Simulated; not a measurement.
**NbAgO3 (Pm-3m): following an unstable mode**

Aim: this structure of NbAgO3 (Pm-3m) is to be tested for unstable modes, and one is followed downhill.

Calculated with an electronic-structure code; DFT PBEsol, scalar-relativistic, plane waves, PAW; PAW set soft_1.

Report form: the programs' logs are mostly left out.

### Step 1. Starting point

Symmetry: Pm-3m, No. 221, cubic system. The conventional cell has a = 3.950 Å, b = 3.950 Å, c = 3.950 Å, α = 90.00°, β = 90.00°, γ = 90.00°. Nearest to Nb lie 6 O at 1.98 Å. Nearest to Ag lie 12 O at 2.79 Å. O has 2 Nb at 1.98 Å nearest. Farther neighbours and most contacts between anions are not listed.

### Step 2. Response at finite wavevector

The cell comes from relaxations at this level that are not shown. Stability and thermal properties need the whole zone. Linear response on a 4×4×4 q mesh gives force constants as far as a supercell of that size would, and the tensors from the zone-centre run are typed in so that the long-range dipole term is interpolated apart.

File input.yaml:

```yaml
crystal:
  lattice:
    - [3.9502618676, 0.0, 0.0]
    - [0.0, 3.9502618676, 0.0]
    - [0.0, 0.0, 3.9502618676]
  atoms:
    - { symbol: Nb, position: [0.0, 0.0, 0.0] }
    - { symbol: Ag, position: [0.5, 0.5, 0.5] }
    - { symbol: O, position: [0.5, 0.0, 0.0] }
    - { symbol: O, position: [0.0, 0.5, 0.0] }
    - { symbol: O, position: [0.0, 0.0, 0.5] }
kpoints:
  mp_grid: { grid: [8, 8, 8] }
hamiltonian:
  xc: pbesol
  pseudopotentials: { kind: paw, paw: { folder: soft_1 }, xc_functional: pbe }
scf:
  occupations: { method: fixed }
output:
  eigenvalues: true
phonons:
  method: dfpt
  qmesh: [4, 4, 4]
  temperatures: { t_max: 1000, t_step: 50 }
  qpath:
    path:
      - [[0.0, 0.0, 0.0], [0.0, 0.5, 0.0], [0.5, 0.5, 0.0], [0.0, 0.0, 0.0], [0.5, 0.5, 0.5], [0.0, 0.5, 0.0]]
      - [[0.5, 0.5, 0.5], [0.5, 0.5, 0.0]]
    npoints: 10
  non_analytic_term:
    high_frequency_dielectric_tensor: [[7.9058, 0.0, 0.0], [0.0, 7.9058, 0.0], [0.0, 0.0, 7.9058]]
    born_effective_charges:
      - { species: Nb, tensor: [[9.7984, 0.0, 0.0], [0.0, 9.7984, 0.0], [0.0, 0.0, 9.7984]] }
      - { species: Ag, tensor: [[1.5883, 0.0, 0.0], [0.0, 1.5883, 0.0], [0.0, 0.0, 1.5883]] }
      - { species: O, tensor: [[-7.6545, 0.0, 0.0], [0.0, -1.8661, 0.0], [0.0, 0.0, -1.8661]] }
      - { species: O, tensor: [[-1.8661, 0.0, 0.0], [0.0, -7.6545, 0.0], [0.0, 0.0, -1.8661]] }
      - { species: O, tensor: [[-1.8661, 0.0, 0.0], [0.0, -1.8661, 0.0], [0.0, 0.0, -7.6545]] }
    source: "zone-centre run at this cell"
```

The run is started by

```console
$ dft run input.yaml --threads 4 --pin off --max-ram 10240MiB --backend cpu --events-out ev --progress --plain --runs-dir out
```

Wall time 12 min (4 threads of Arm Neoverse V2, shared host); peak memory 2.3 GiB.

Numbers from this step:

```
gap on the k-mesh                                       : 1.403 eV
volume per atom                                         : 12.33 Å³
sum-rule residual before enforcement                    : 3.40e-4 eV/Å²
lowest frequency on the path                            : -179.2 cm⁻¹
point group                                             : m-3m
highest frequency on the path or at a solved wavevector : 923.8 cm⁻¹
highest optical mode at the zone centre (no LO-TO term) : 499 cm⁻¹
lowest optical zone-centre mode                         : -179.2 cm⁻¹
lowest mode on the q mesh (acoustic modes at Γ apart)   : -179.2 cm⁻¹
```

Frequencies (cm⁻¹) solved at each irreducible wavevector; negative means imaginary. Frequencies by wavevector, by row:

```csv
q in reciprocal lattice units,star,mode 1,mode 2,mode 3,mode 4,mode 13,mode 14,mode 15
0 0 0,1,-179.2,-179.2,-179.2,0,499,499,499
0 0 0.25,6,-138.8,-138.8,34.1,34.1,492,492,811.2
0 0 -0.5,3,-122.5,-122.5,41.5,41.5,482.2,482.2,825.6
0 0.25 0.25,12,-95.8,-35.5,34.9,43,483.9,533.9,842
0 0.25 -0.5,12,-88.7,-76.8,41.6,42.3,472.6,534.5,859.5
0 -0.5 -0.5,3,-162.3,-85.6,40.8,40.8,459.3,538.8,884.3
0.25 0.25 0.25,8,-46.4,33.7,33.7,42,519.9,519.9,869.2
0.25 0.25 -0.5,12,-92.8,21.3,40.3,42,506.1,524,886.5
0.25 -0.5 -0.5,6,-159.1,-35.8,-35.8,44.7,497.4,516.7,906.5
-0.5 -0.5 -0.5,1,-155.9,-155.9,-155.9,48.5,492.6,492.6,923.8
```

Interpolated from a 4×4×4 q mesh, with the LO-TO term (at Γ the limit along the path; where Γ stands inside the path, tables give the limit on arrival). Phonon branches along the path, in cm⁻¹:

```csv
point,branch 1,branch 2,branch 3,branch 4,branch 12,branch 13,branch 14,branch 15
Γ,-179,-179,0,0,344,499,499,787
halfway,-139,-139,34,34,373,492,492,811
X,-122,-122,42,42,410,482,482,826
halfway,-89,-77,42,42,399,473,534,860
M,-162,-86,41,41,383,459,539,884
halfway,-96,-36,35,43,375,484,534,842
Γ,-179,-179,0,0,344,499,499,787
halfway,-46,34,34,42,373,520,520,869
R,-156,-156,-156,48,370,493,493,924
halfway,-93,21,40,42,390,506,524,886
X,-122,-122,42,42,410,482,482,826
jump to R,-156,-156,-156,48,370,493,493,924
halfway,-159,-36,-36,45,377,497,517,906
M,-162,-86,41,41,383,459,539,884
```

Symmetry leaves 10 wavevectors to solve. The lowest mode among them, the acoustic zeros apart, lies at Γ and is imaginary, 179.2i cm⁻¹, so the energy falls along it.

### Step 3. The mode frozen in, largest atomic shift 0 Å

The mode followed lies at Γ with frequency 179.2i cm⁻¹ and is 3-fold degenerate, the softest among the wavevectors solved. At small amplitude the distorted cell has space group no. 38 by a symmetry search on the positions. The undistorted cell that holds it gives the zero of energy on the same k mesh.

input.yaml, the sections that differ from step 2:

```yaml
scf:
  occupations: { method: gaussian, width: 0.02 }
output:
  forces: true
  stress: true
  eigenvalues: true
# crystal, kpoints, hamiltonian: as in step 2
# phonons: removed
```

Elapsed: 1.1 s, on 4 threads; peak memory 0.38 GiB; 3.9 s of CPU time.

Numbers from this step:

- pressure: -0.009276 GPa
- energy from the undistorted cell: 0 meV/atom

At this level the gap is 1.40 eV on the k-mesh of the self-consistent run, which can miss the band edges.

### Step 4. The mode frozen in, largest atomic shift 0.08 Å

The atoms are moved along the unstable eigenvector, the largest shift by 0.08 Å, with the cell fixed.

input.yaml, the sections that differ from step 3:

```yaml
crystal:
  lattice:
    - [3.9502618676, 0.0, 0.0]
    - [0.0, 3.9502618676, 0.0]
    - [0.0, 0.0, 3.9502618676]
  atoms:
    - { symbol: Nb, position: [0.0, -0.0062703273, -0.0062703273] }
    - { symbol: Ag, position: [0.5, 0.4993609718, 0.4993609718] }
    - { symbol: O, position: [0.5, 0.0143202006, 0.0143202006] }
    - { symbol: O, position: [0.0, 0.5120799045, 0.0143202006] }
    - { symbol: O, position: [0.0, 0.0143202006, 0.5120799045] }
# kpoints, hamiltonian, scf, output: as in step 3
```

It took 5.1 s on 4 threads; peak memory 0.49 GiB.

This step gave:

```
pressure                         : 0.6469 GPa
gap on the k-mesh                : 1.651 eV
energy from the undistorted cell : -3.166 meV/atom
```

The energy, extrapolated to zero smearing, is -3.17 meV/atom against the undistorted cell.

The run ends at a pressure of 0.65 GPa, with forces up to 0.12 eV/Å.

### Step 5. Energy along the mode, all amplitudes (two of the runs are shown above)

An imaginary frequency means negative curvature, so the energy should fall and then rise again as anharmonic terms take over.

This step gave:

```
depth at the lowest point sampled  : 3.166 meV/atom
largest atomic shift at that point : 0.08 Å
```

Table of energy from the parent by largest atomic shift:

```csv
largest atomic shift (Å),energy from the parent (meV/atom)
0.0000,0
0.0400,-1.06
0.0800,-3.17
0.1400,-2.37
0.2200,23.2
```

Displacement at unit largest shift by atom:

```csv
atom,x (Å),y (Å),z (Å),size
Nb1,0.000,-0.310,-0.310,0.438
Ag2,0.000,-0.032,-0.032,0.045
O3,0.000,0.707,0.707,1.000
O4,0.000,0.596,0.707,0.925
O5,0.000,0.707,0.596,0.925
```

The lowest of the steps tried is at 0.08 Å, 3.17 meV/atom below the parent; the bottom of the well need not coincide with a step.

### Step 6. Relaxation from the frozen mode

Starting from the lowest point found, all atoms and the cell are let go, so that strain and other modes of the same symmetry can join in.

Changes to input.yaml since step 4:

```diff
@@ -17,3 +17,3 @@
 scf:
-  occupations: { method: gaussian, width: 0.02 }
+  occupations: { method: fixed }
 output:
@@ -22 +22,6 @@
   eigenvalues: true
+relax:
+  adjacent_minimum: "off"
+  f_tol: 0.002
+  max_steps: 120
+  cell: { stress_tol: 0.03 }
```

Elapsed: 70 s, on 4 threads; peak memory 0.53 GiB; 4.5 min of CPU time.

Relaxation path:

```csv
step,energy less that of the first step (eV),largest force component (eV/Å),pressure (GPa),volume (Å³)
1,0.0000,0.0869,0.65,61.64
2,-0.0036,0.1374,-0.13,61.83
3,-0.0069,0.1871,-0.12,61.83
4,-0.0098,0.2052,-0.32,61.96
5,-0.0143,0.1059,-0.10,62.12
6,-0.0152,0.0154,-0.35,62.24
7,-0.0157,0.0613,0.53,61.98
8,-0.0158,0.0052,-0.09,62.13
9,-0.0159,0.0022,0.04,62.09
10,-0.0159,0.0003,0.00,62.10
11*,-0.0174,0.0004,0.03,62.10
12,-0.0174,0.0006,-0.01,62.12
13*,-0.0174,0.0006,-0.01,62.12
```

Relaxation steps marked * repeat the geometry before them on a plane-wave basis chosen anew for their cell, so energy and pressure can jump there. Relaxation step 7 was tried and not accepted.

The run keeps the 4 symmetry operations that it works with, so distortions that break them were not tested.

```csv
"conventional cell, symmetrised",before,after,change
a (Å),3.950,3.910,-1.0 %
b (Å),5.587,5.634,+0.8 %
c (Å),5.587,5.640,+1.0 %
volume (Å³/atom),12.33,12.42,+0.8 %
```

The atoms that moved most (Å, as changes of fractional coordinates times the final cell):

```csv
atom,dx,dy,dz,length
O3,0.000,0.062,0.062,0.088
Ag2,0.000,-0.055,-0.055,0.077
Nb1,0.000,-0.035,-0.035,0.049
O4,0.000,0.014,0.014,0.020
O5,0.000,0.014,0.014,0.020
```

Final coordinates:

```cif
data_structure
_symmetry_space_group_name_H-M 'P 1'
_symmetry_Int_Tables_number 1
_cell_length_a 3.9098
_cell_length_b 3.9859
_cell_length_c 3.9859
_cell_angle_alpha 89.935
_cell_angle_beta 90.000
_cell_angle_gamma 90.000
_cell_volume 62.12
loop_
_atom_site_label
_atom_site_type_symbol
_atom_site_fract_x
_atom_site_fract_y
_atom_site_fract_z
_atom_site_occupancy
Nb1 Nb 0.00000 0.98496 0.98496 1
Ag2 Ag 0.50000 0.48567 0.48567 1
O3 O 0.50000 0.02987 0.02987 1
O4 O 0.00000 0.51554 0.01778 1
O5 O 0.00000 0.01778 0.51554 1
```

Numbers from this step:

- pressure: -0.01090 GPa
- gap on the k-mesh: 1.654 eV
- volume per atom: 12.42 Å³

The distorted start has space group Amm2; the relaxation ends in Amm2.

### Step 7. The new phase in its own primitive cell

The relaxed structure is symmetrised, reduced to its primitive cell and relaxed tightly, as its phonons need.

input.yaml, the sections that differ from step 6:

```yaml
crystal:
  lattice:
    - [3.9098385883, 0.0, 0.0]
    - [0.0, 2.8168834169, 2.8200675429]
    - [0.0, -2.8168834169, 2.8200675429]
  atoms:
    - { symbol: Nb, position: [0.0, 0.9849559153, 0.9849559153] }
    - { symbol: Ag, position: [0.5, 0.4856650698, 0.4856650698] }
    - { symbol: O, position: [0.5, 0.0298664234, 0.0298664234] }
    - { symbol: O, position: [0.0, 0.5155392389, 0.0177843028] }
    - { symbol: O, position: [0.0, 0.0177843028, 0.5155392389] }
relax:
  adjacent_minimum: "off"
  f_tol: 0.001
  max_steps: 60
  cell: { stress_tol: 0.01 }
# kpoints, hamiltonian, scf, output: as in step 6
```

The job ended after 17 s (4 threads; peak memory 0.53 GiB).

Little changed from the start: no atom moved by 0.005 Å and no cell edge by 0.1 %.

This step gave:

```yaml
pressure: 0.001084 GPa
direct_gap_on_mesh: 2.397 eV
```

The largest force component left is 0.87 meV/Å and the pressure is 0.001 GPa, within the tolerances set. The cell now holds 12.42 Å³/atom.

### Step 8. Modes of the new phase

A relaxed structure may still be a saddle point, so its zone-centre modes are computed. The response to a homogeneous field gives the Born charges and the dielectric tensor, and its change with displacement the Raman tensors.

input.yaml, the sections that differ from step 7:

```yaml
crystal:
  lattice:
    - [3.9096079786, 0.0, 0.0]
    - [0.0, 2.8169093511, 2.8200187352]
    - [0.0, -2.8169093511, 2.8200187352]
  atoms:
    - { symbol: Nb, position: [0.0, 0.9849490731, 0.9849490731] }
    - { symbol: Ag, position: [0.5, 0.4856678996, 0.4856678996] }
    - { symbol: O, position: [0.5, 0.0298914656, 0.0298914656] }
    - { symbol: O, position: [0.0, 0.5155327842, 0.0177697276] }
    - { symbol: O, position: [0.0, 0.0177697276, 0.5155327842] }
output:
  eigenvalues: true
phonons:
  method: dfpt
  dielectric: true
  rigid_motions: translations
  raman: true
# kpoints, hamiltonian, scf: as in step 7
# relax: removed
```

It took 9.9 min on 4 threads; peak memory 2.2 GiB.

Numbers from this step:

| Property | Result |
| --- | --- |
| sum-rule residual before enforcement | 1.14e-4 eV/Å² |
| miss of the charge sum rule | 0.002355 e |
| estimated error of the dielectric tensor | 0.02221 |
| estimated error of the Born charges | 0.03400 e |
| point group | mm2 |
| highest optical mode at the zone centre (no LO-TO term) | 607.8 cm⁻¹ |
| lowest optical zone-centre mode | 51.7 cm⁻¹ |
| mean high-frequency dielectric constant | 6.800 |
| largest Born charge (third of the trace) | 8.172 e |
| mean static dielectric constant | 224.0 |
| top of the zone-centre spectrum with the field | 807.3 cm⁻¹ |

Without the LO-TO term. Patterns of degenerate modes are one choice out of their space. Modes at Γ, with each element's share of the kinetic energy:

```csv
mode,frequency (cm⁻¹),symmetry,Nb %,Ag %,O %
1,0.0,acoustic,37,43,19
2,0.0,acoustic,37,43,19
3,0.0,acoustic,37,43,19
4,51.7,B1,1,36,63
5,59.8,B2,25,56,19
6,74.9,A1,29,56,15
7,75.3,B1,61,21,18
8,133.1,B2,0,0,100
9,157.2,A2,0,0,100
10,182.3,A1,1,0,99
11,201.6,B2,34,0,66
12,233.5,A1,29,0,71
13,519.8,B1,1,0,99
14,553.3,B2,4,0,96
15,607.8,A1,4,0,96
```

Displacements in mode 4 (51.7 cm⁻¹), the largest set to 1:
```
Nb1 -0.06  0.00  0.00
Ag2  0.47  0.00  0.00
O3  -0.81  0.00  0.00
O4  -1.00  0.00  0.00
O5  -1.00  0.00  0.00
```

Displacements in mode 11 (201.6 cm⁻¹), the largest set to 1:
```
Nb1  0.00  0.44  0.00
Ag2  0.00 -0.03  0.00
O3   0.00 -1.00  0.00
O4   0.00 -0.67  0.36
O5   0.00 -0.67 -0.36
```

Optical modes at the zone centre, without and with the macroscopic field of the longitudinal modes; each column is sorted by frequency, so a row need not hold one and the same mode. Modes with and without the field, by row:

```csv
rank among optical modes,no field (cm⁻¹),"q along (1, 0, 0) (cm⁻¹)","q along (0, 1, 0) (cm⁻¹)","q along (0, 0, 1) (cm⁻¹)"
1,51.7,59.8,51.7,51.7
2,59.8,64.3,70.8,59.8
3,74.9,74.9,74.9,75.3
4,75.3,133.1,75.3,81
5,133.1,157.2,133.1,133.1
6,157.2,182.3,157.2,157.2
7,182.3,201.6,182.3,182.4
8,201.6,233.5,233.5,201.6
9,233.5,356.3,349.4,375.4
10,519.8,553.3,519.8,519.8
11,553.3,607.8,607.8,553.3
12,607.8,792,807.3,805.7
```

Born charge (rows field, columns displacement) (e), principal values of the symmetric part by kind of site:

```csv
atom,atoms with these values,low,middle,high,mean
Nb1,1,7.32,8.26,8.94,8.17
Ag2,1,1.53,1.53,1.59,1.55
O3,1,-7.03,-1.72,-1.59,-3.45
O4,2,-6.10,-1.72,-1.59,-3.14
```

In full for O3:

```
-7.03  0.00  0.00
 0.00 -1.59  0.00
 0.00  0.00 -1.72
```

High-frequency dielectric tensor:

```
7.17 0.00 0.00
0.00 6.85 0.00
0.00 0.00 6.38
```

Static dielectric tensor (ions relaxed, fixed cell):

```
576.5   0.0   0.0
  0.0  61.6   0.0
  0.0   0.0  34.0
```

Transverse modes. Lines of the infrared spectrum (strongest = 100):

```csv
position (cm⁻¹),lines merged,relative intensity
52,1,62
60,1,4.2
75,2,66
133,1,0.0
157,1,0.0
182,1,0.2
202,1,76
234,1,62
520,1,84
553,1,100
608,1,79
```

Activity x (w_L - w)^4 (n + 1)/w, 532 nm, 300 K; modes without the macroscopic field alone. Lines of the Raman spectrum (strongest = 100):

```csv
position (cm⁻¹),lines merged,relative intensity
52,1,100
60,1,0.4
75,2,63
133,1,1.9
157,1,11
182,1,11
202,1,24
234,1,62
520,1,3.6
553,1,12
608,1,62
```

Before it was imposed, the acoustic sum rule was missed by 1.1e-4 eV/Å² and the charge sum rule by 0.0024 e. Small misses are needed for a sound result but don't prove that mesh and cutoff are converged. The lowest optical mode is real, 51.7 cm⁻¹.

### Step 9. Summary of results

```json
{
 "unstable mode of the parent": "q = (0, 0, 0), 179i cm⁻¹",
 "depth at the lowest point sampled": "3.17 meV/atom",
 "largest atomic shift at that point": "0.08 Å",
 "space group reached (within 0.01 Å)": "Amm2",
 "energy gained over the parent (first relaxation, on the mesh of the frozen mode)": "6.65 meV/atom",
 "volume per atom, phase reached": "12.4 Å³",
 "gap on the k-mesh, phase reached": "1.65 eV",
 "lowest optical zone-centre mode, phase reached": "51.7 cm⁻¹",
 "highest optical mode at the zone centre (no LO-TO term), phase reached": "608 cm⁻¹"
}
```

In words: Along this mode the structure falls into Amm2, 6.65 meV/atom below the parent. At the parent's cell the well is 3.166 meV/atom deep on the steps tried, with its lowest point at a shift of 0.08 Å. Relaxing atoms and cell changes the gain by +3.48 meV/atom against the lowest step (energies at zero smearing). The new phase has no imaginary mode at the zone centre of its cell; other wavevectors were not checked. Of the 4 patterns followed to their end from this parent, this one ends 22.3 meV/atom above the lowest, P4/mbm. Another end point lies within 1 meV/atom; how such a difference moves with mesh and cutoff was not tested. Each path keeps the symmetry of its pattern, so a lower phase may lie along a pattern not tried. The PAW files were made for PBE and serve the other functionals too.

[Logs are printed without paths, hosts, clocks, repeated set-up lines and the standing remarks that a program may print on its own settings, such as how far it seeks lower states.]

[Hosts, paths, dates, database ids (printed as entryN), source tags and the programs' standing remarks are cut or masked in the printed files.]
